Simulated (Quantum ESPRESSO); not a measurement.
**EuMg2Sb2: which magnetic order is lowest**

A self-consistent run ends on one state, which hangs on the start. Several orders of EuMg2Sb2 are started in Quantum ESPRESSO and their energies compared.

Calculated with Quantum ESPRESSO 7.5; PBE with U = 6 eV on Eu f (atomic projectors); plane waves with SSSP 1.3 efficiency PBE potentials, no spin-orbit coupling.

**1. The starting structure**

Symmetry: P-3m1, No. 164, trigonal system. Conventional cell: a = 4.695 Å, b = 4.695 Å, c = 7.724 Å, α = 90.00°, β = 90.00°, γ = 120.00°. Nearest to Eu lie 6 Sb at 3.34 Å. Nearest to Mg lie 4 Sb at 2.86 to 2.92 Å. Nearest to Sb lie 4 Mg at 2.86 to 2.92 Å and 3 Eu at 3.34 Å. Farther neighbours are not listed.

The cell comes from the Crystallography Open Database.

**2. Run 1 (ferro +)**

The signs are those of the starting moments on the seeded atoms, the atoms that are given a moment.

Input file pw.in:

```
&CONTROL
  calculation = 'scf'
  prefix = 'pwscf'
  outdir = './tmp'
  pseudo_dir = './pseudo'
  disk_io = 'nowf'
/
&SYSTEM
  ibrav = 0
  celldm(1) = 8
  nat = 5
  ntyp = 3
  ecutwfc = 50
  ecutrho = 400
  nbnd = 39
  occupations = 'smearing'
  smearing = 'fd'
  degauss = 0.00367493
  nspin = 2
  starting_magnetization(1) = 0.4118
  starting_magnetization(2) = 0
  starting_magnetization(3) = 0
/
&ELECTRONS
  conv_thr = 1d-08
  electron_maxstep = 150
  mixing_beta = 0.3
/
ATOMIC_SPECIES
Eu    151.9640 Eu.paw.z_17.atompaw.wentzcovitch.v1.2.upf
Mg     24.3050 Mg.pbe-n-kjpaw_psl.0.3.0.UPF
Sb    121.7600 sb_pbe_v1.4.uspp.F.UPF
CELL_PARAMETERS alat
   1.1090330193897    0.0000000000000    0.0000000000000
  -0.5545165096949    0.9604507684349    0.0000000000000
   0.0000000000000    0.0000000000000    1.8245305733262
ATOMIC_POSITIONS crystal
Eu      0.0000000000    0.0000000000    0.0000000000
Mg      0.3333333333    0.6666666667    0.6308000000
Mg      0.6666666667    0.3333333333    0.3692000000
Sb      0.6666666667    0.3333333333    0.7471000000
Sb      0.3333333333    0.6666666667    0.2529000000
K_POINTS automatic
8 8 4 0 0 0
HUBBARD {atomic}
U Eu-4f 6.0000
```

Launch:

```console
OMP_NUM_THREADS=1 mpirun -n 4 pw.x -nk 4 -in pw.in > pw.out
```

Output:

```text
Program PWSCF v.7.5 starts

     file Eu.paw.z_17.atompaw.wentzcovitch.v1.2.upf: wavefunction(s)  6S 0P 5D 0D 4F 0F renormalized
     file Mg.pbe-n-kjpaw_psl.0.3.0.UPF: wavefunction(s)  3S renormalized
     Message from routine setup:
     using ibrav=0 with symmetry is DISCOURAGED, use correct ibrav instead

     K-points division:     npool     =       4
     Subspace diagonalization in iterative solution of the eigenvalue problem:

     G-vector sticks info
     --------------------
     sticks:   dense  smooth     PW     G-vecs:    dense   smooth      PW
     Sum        2173    1069    313               134361    47573    7343

     Using Slab Decomposition

     bravais-lattice index     =            0
     lattice parameter (alat)  =       8.0000  a.u.
     unit-cell volume          =     995.0403 (a.u.)^3
     number of atoms/cell      =            5
     number of atomic types    =            3
     number of electrons       =        51.00
     number of Kohn-Sham states=           39
     kinetic-energy cutoff     =      50.0000  Ry
     charge density cutoff     =     400.0000  Ry
     scf convergence threshold =      1.0E-08
     mixing beta               =       0.3000
     number of iterations used =            8  plain     mixing
     Exchange-correlation=  SLA  PW   PBX  PBC
                           (   1   4   3   4   0   0   0)
     Hubbard projectors: atomic
     Hubbard parameters of DFT+U (Dudarev formulation) in eV:
     U(Eu-4f) =  6.0000

     Internal variables: lda_plus_u =T, lda_plus_u_kind = 0

     Internal variables: orbital_resolved =F, hub_pot_fix =F, apply_U = F

     celldm(1)=   8.000000  celldm(2)=   0.000000  celldm(3)=   0.000000
     celldm(4)=   0.000000  celldm(5)=   0.000000  celldm(6)=   0.000000

     crystal axes: (cart. coord. in units of alat)
               a(1) = (   1.109033   0.000000   0.000000 )
               a(2) = (  -0.554517   0.960451   0.000000 )
               a(3) = (   0.000000   0.000000   1.824531 )

     reciprocal axes: (cart. coord. in units 2 pi/alat)
               b(1) = (  0.901686  0.520589 -0.000000 )
               b(2) = (  0.000000  1.041178  0.000000 )
               b(3) = (  0.000000 -0.000000  0.548086 )

     PseudoPot. # 1 for Eu read from file:
     Eu.paw.z_17.atompaw.wentzcovitch.v1.2.upf
     Pseudo is Projector augmented-wave + core cor, Zval = 17.0
     Generated using ATOMPAW code
     Shape of augmentation charge: BESSEL
     Using radial grid of 1109 points,  8 beta functions with:
                l(1) =   0
                l(2) =   0
                l(3) =   1
                l(4) =   1
                l(5) =   2
                l(6) =   2
                l(7) =   3
                l(8) =   3
     Q(r) pseudized with 0 coefficients

     PseudoPot. # 2 for Mg read from file:
     Mg.pbe-n-kjpaw_psl.0.3.0.UPF
     Pseudo is Projector augmented-wave + core cor, Zval =  2.0
     Generated using "atomic" code by A. Dal Corso  v.5.0.99 svn rev. 10869
     Shape of augmentation charge: PSQ
     Using radial grid of 1129 points,  4 beta functions with:
                l(1) =   0
                l(2) =   0
                l(3) =   1
                l(4) =   1
     Q(r) pseudized with 0 coefficients

     PseudoPot. # 3 for Sb read from file:
     sb_pbe_v1.4.uspp.F.UPF
     Pseudo is Ultrasoft + core correction, Zval = 15.0
     Generated by new atomic code, or converted to UPF format
     Using radial grid of  891 points,  6 beta functions with:
                l(1) =   0
                l(2) =   0
                l(3) =   1
                l(4) =   1
                l(5) =   2
                l(6) =   2
     Q(r) pseudized with  8 coefficients,  rinner =    1.350   1.350   1.350
                                                       1.350   1.350

     atomic species   valence    mass     pseudopotential
     Eu               17.00   151.96400     Eu( 1.00)
     Mg                2.00    24.30500     Mg( 1.00)
     Sb               15.00   121.76000     Sb( 1.00)

     Starting magnetic structure
     atomic species   magnetization
     Eu              0.412
     Mg              0.000
     Sb              0.000

     12 Sym. Ops., with inversion, found

   Cartesian axes

     site n.     atom                  positions (alat units)
         1        Eu     tau(   1) = (   0.0000000   0.0000000   0.0000000  )
         2        Mg     tau(   2) = (  -0.0000000   0.6403005   1.1509139  )
         3        Mg     tau(   3) = (   0.5545165   0.3201503   0.6736167  )
         4        Sb     tau(   4) = (   0.5545165   0.3201503   1.3631068  )
         5        Sb     tau(   5) = (  -0.0000000   0.6403005   0.4614238  )

     number of k points=    35  Fermi-Dirac smearing, width (Ry)=  0.0037
                       cart. coord. in units 2pi/alat
        k(    1) = (   0.0000000   0.0000000   0.0000000), wk =   0.0039062
        k(    2) = (   0.0000000   0.0000000   0.1370215), wk =   0.0078125
        k(    3) = (   0.0000000   0.0000000  -0.2740431), wk =   0.0039062
        k(    4) = (   0.0000000   0.1301472   0.0000000), wk =   0.0234375
        k(    5) = (   0.0000000   0.1301472   0.1370215), wk =   0.0234375
        [... 30 further k-points ...]

     Dense  grid:   134361 G-vectors     FFT dimensions: (  60,  60,  96)

     Smooth grid:    47573 G-vectors     FFT dimensions: (  40,  40,  72)

     Generating pointlists ...
     new r_m :   0.3256 (alat units)  2.6045 (a.u.) for type    1
     new r_m :   0.2782 (alat units)  2.2260 (a.u.) for type    2
     new r_m :   0.2782 (alat units)  2.2260 (a.u.) for type    3

     Initial potential from superposition of free atoms

     starting charge      48.9934, renormalised to      51.0000

     STARTING HUBBARD OCCUPATIONS:

     =================== HUBBARD OCCUPATIONS ===================
     ------------------------ ATOM    1 ------------------------
     Tr[ns(  1)] (up, down, total) =   6.00000  0.00000  6.00000
     Atomic magnetic moment for atom   1 =   6.00000
     [... lines left out ...]
     Number of occupied Hubbard levels =    6.0000

     Atomic wfc used for Hubbard projectors are NOT orthogonalized

     Starting wfcs are   58 randomized atomic wfcs
     Checking if some PAW data can be deallocated...

     Self-consistent Calculation

     iteration #  1     ecut=    50.00 Ry     beta= 0.30
     Davidson diagonalization with overlap
     ethr =  1.00E-02,  avg # of iterations =  5.3

     =================== HUBBARD OCCUPATIONS ===================
     ------------------------ ATOM    1 ------------------------
     Tr[ns(  1)] (up, down, total) =   6.51651  0.00696  6.52347
     Atomic magnetic moment for atom   1 =   6.50955
     [... lines left out ...]
     Number of occupied Hubbard levels =    6.5235

     total energy              =   -1079.55910718 Ry
     estimated scf accuracy    <       1.57197413 Ry

     total magnetization       =     6.80 Bohr mag/cell
     absolute magnetization    =     7.04 Bohr mag/cell

     iteration #  2     ecut=    50.00 Ry     beta= 0.30
     Davidson diagonalization with overlap
     ethr =  3.08E-03,  avg # of iterations =  2.8

     total energy              =   -1079.83775463 Ry
     estimated scf accuracy    <       0.47477382 Ry

     total magnetization       =     7.00 Bohr mag/cell
     absolute magnetization    =     7.60 Bohr mag/cell

     iteration #  3     ecut=    50.00 Ry     beta= 0.30
     Davidson diagonalization with overlap
     ethr =  9.31E-04,  avg # of iterations =  2.9

     total energy              =   -1079.90293585 Ry
     estimated scf accuracy    <       0.11215402 Ry

     total magnetization       =     7.00 Bohr mag/cell
     absolute magnetization    =     7.40 Bohr mag/cell

     [... further iterations left out ...]

     iteration #  9     ecut=    50.00 Ry     beta= 0.30
     Davidson diagonalization with overlap
     ethr =  5.17E-08,  avg # of iterations =  6.9

     total energy              =   -1079.93103302 Ry
     estimated scf accuracy    <       0.00000716 Ry

     total magnetization       =     7.00 Bohr mag/cell
     absolute magnetization    =     7.22 Bohr mag/cell

     iteration # 10     ecut=    50.00 Ry     beta= 0.30
     Davidson diagonalization with overlap
     ethr =  1.40E-08,  avg # of iterations =  2.8

     total energy              =   -1079.93103647 Ry
     estimated scf accuracy    <       0.00000088 Ry

     total magnetization       =     7.00 Bohr mag/cell
     absolute magnetization    =     7.21 Bohr mag/cell

     iteration # 11     ecut=    50.00 Ry     beta= 0.30
     Davidson diagonalization with overlap
     ethr =  1.72E-09,  avg # of iterations =  3.6

     total energy              =   -1079.93103711 Ry
     estimated scf accuracy    <       0.00000003 Ry

     total magnetization       =     7.00 Bohr mag/cell
     absolute magnetization    =     7.21 Bohr mag/cell

     iteration # 12     ecut=    50.00 Ry     beta= 0.30
     Davidson diagonalization with overlap
     ethr =  5.75E-11,  avg # of iterations =  7.1

     Magnetic moment per site  (integrated on atomic sphere of radius R)
     atom   1 (R=0.326)  charge= 15.1711  magn=  6.9400
     atom   2 (R=0.278)  charge=  0.7392  magn= -0.0077
     atom   3 (R=0.278)  charge=  0.7392  magn= -0.0077
     atom   4 (R=0.278)  charge= 12.7316  magn= -0.0240
     atom   5 (R=0.278)  charge= 12.7316  magn= -0.0240

     End of self-consistent calculation

     =================== HUBBARD OCCUPATIONS ===================
     ------------------------ ATOM    1 ------------------------
     Tr[ns(  1)] (up, down, total) =   6.94611  0.00847  6.95458
     Atomic magnetic moment for atom   1 =   6.93764
     [... lines left out ...]
     Number of occupied Hubbard levels =    6.9546

     [... lines left out ...]
     the Fermi energy is     7.6791 ev

!    total energy              =   -1079.93103725 Ry
     estimated scf accuracy    <          5.5E-09 Ry
     smearing contrib. (-TS)   =      -0.00000683 Ry
     internal energy E=F+TS    =   -1079.93103042 Ry

     The total energy is F=E-TS. E is the sum of the following terms:
     one-electron contribution =    -341.63721629 Ry
     hartree contribution      =     198.44947349 Ry
     xc contribution           =    -112.89125075 Ry
     ewald contribution        =    -304.60272093 Ry
     Hubbard energy            =       0.01365280 Ry
     one-center paw contrib.   =    -519.26296875 Ry

     total magnetization       =     7.00 Bohr mag/cell
     absolute magnetization    =     7.21 Bohr mag/cell

     convergence has been achieved in  12 iterations

=------------------------------------------------------------------------------=
   JOB DONE.
=------------------------------------------------------------------------------=
```

Wall time 2.5 min (4 MPI ranks of Arm Neoverse V1, shared host); peak memory 2 GiB.

Spin moment in the atom's sphere by atom:

| atom | spin moment in the atom's sphere (μB) |
| --- | --- |
| Eu1 | 6.94 |
| Mg2 | -0.01 |
| Mg3 | -0.01 |
| Sb4 | -0.02 |
| Sb5 | -0.02 |

Read from the output:

```yaml
smearing_term_ts: 9.29e-5 eV
magnetization: 7 μB
absolute_magnetization: 7.212 μB
final_state: ferromagnetic
```

(Part 1 of 2 ends here.)

[Logs and program files are shortened in this print: banners, set-up blocks, solver, clock and traceback lines can be left out without a mark of their own.]

[Logs are printed without paths, hosts, clocks, repeated set-up lines and the standing remarks that a program may print on its own settings, such as how far it seeks lower states.]

[Hosts, paths, dates, database ids (printed as entryN), source tags and the programs' standing remarks are cut or masked in the printed files.]

[Where a cell is said to come from a database of computed structures, the database is the Materials Project.]
